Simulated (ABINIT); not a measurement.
Planning a run of ABINIT 10.8.3 on GeSe (Pnma). The input:

```
acell 3*1.0 Angstrom
rprim 
  10.790000000000 0.000000000000 0.000000000000
  0.000000000000 3.820000000000 0.000000000000
  0.000000000000 0.000000000000 4.380000000000
ntypat 2
znucl 32 34
natom 8
typat 1 1 1 1 2 2 2 2
xred 
  0.121000000000 0.750000000000 0.894000000000
  0.621000000000 0.750000000000 0.606000000000
  0.379000000000 0.250000000000 0.394000000000
  0.879000000000 0.250000000000 0.106000000000
  0.852000000000 0.750000000000 0.497000000000
  0.352000000000 0.750000000000 0.003000000000
  0.648000000000 0.250000000000 0.997000000000
  0.148000000000 0.250000000000 0.503000000000
pp_dirpath "pseudos"
pseudos "Ge.upf, Se.upf"
ecut 56
iscf -2
irdden 1
kptopt 0
nkpt 40
kpt 
  0.00000000 0.00000000 0.00000000
  0.16666667 0.00000000 0.00000000
  0.33333333 0.00000000 0.00000000
  0.50000000 0.00000000 0.00000000
  0.50000000 0.16666667 0.00000000
  0.50000000 0.33333333 0.00000000
  0.50000000 0.50000000 0.00000000
  0.33333333 0.50000000 0.00000000
  0.16666667 0.50000000 0.00000000
  0.00000000 0.50000000 0.00000000
  0.00000000 0.33333333 0.00000000
  0.00000000 0.16666667 0.00000000
  0.00000000 0.00000000 0.00000000
  0.00000000 0.00000000 0.16666667
  0.00000000 0.00000000 0.33333333
  0.00000000 0.00000000 0.50000000
  0.16666667 0.00000000 0.50000000
  0.33333333 0.00000000 0.50000000
  0.50000000 0.00000000 0.50000000
  0.50000000 0.16666667 0.50000000
  0.50000000 0.33333333 0.50000000
  0.50000000 0.50000000 0.50000000
  0.33333333 0.50000000 0.50000000
  0.16666667 0.50000000 0.50000000
  0.00000000 0.50000000 0.50000000
  0.00000000 0.33333333 0.50000000
  0.00000000 0.16666667 0.50000000
  0.00000000 0.00000000 0.50000000
  0.50000000 0.00000000 0.00000000
  0.50000000 0.00000000 0.16666667
  0.50000000 0.00000000 0.33333333
  0.50000000 0.00000000 0.50000000
  0.00000000 0.50000000 0.00000000
  0.00000000 0.50000000 0.16666667
  0.00000000 0.50000000 0.33333333
  0.00000000 0.50000000 0.50000000
  0.50000000 0.50000000 0.00000000
  0.50000000 0.50000000 0.16666667
  0.50000000 0.50000000 0.33333333
  0.50000000 0.50000000 0.50000000
istwfk *1
nband 99
nbdbuf 2
tolwfr 1e-08
nstep 40
prtwf 0
prtvol 0
indata_prefix "in"
outdata_prefix "out"
tmpdata_prefix "tmp"
```

The database entry behind the starting cell differs from later determinations by our own check (about 0.3 % short), so it need not match the best structure at ambient conditions.

```sh
OMP_NUM_THREADS=1 mpirun -n 4 abinit run.abi > log
```

**Question.** How long will it take on 4 MPI ranks of AMD EPYC 9R45, shared host, and how much memory?

It took 11 min; on shared hardware allow 5.3 min to 21 min. Peak host memory was 2.0 GiB.

[Paths, hosts, dates, memory and timing lines, banners, echoed tables and standing remarks are left out of the program output.]

[Logs are printed without paths, hosts, clocks, repeated set-up lines and the standing remarks that a program may print on its own settings, such as how far it seeks lower states.]

[Runs of the session that timed out or met a known fault of the program may be left out.]

[Hosts, paths, dates, database ids (printed as entryN), source tags and the programs' standing remarks are cut or masked in the printed files.]

[G0W0 gaps are taken among the corrected bands and points alone; a level outside them can change the order at an edge.]

[Where the unnamed code stands beside ABINIT at settings called matched, ABINIT's density can come from a denser mesh and the files from another edition; pairs whose starting gaps differed by over 0.03 eV were left out, so agreement reads better than it is.]
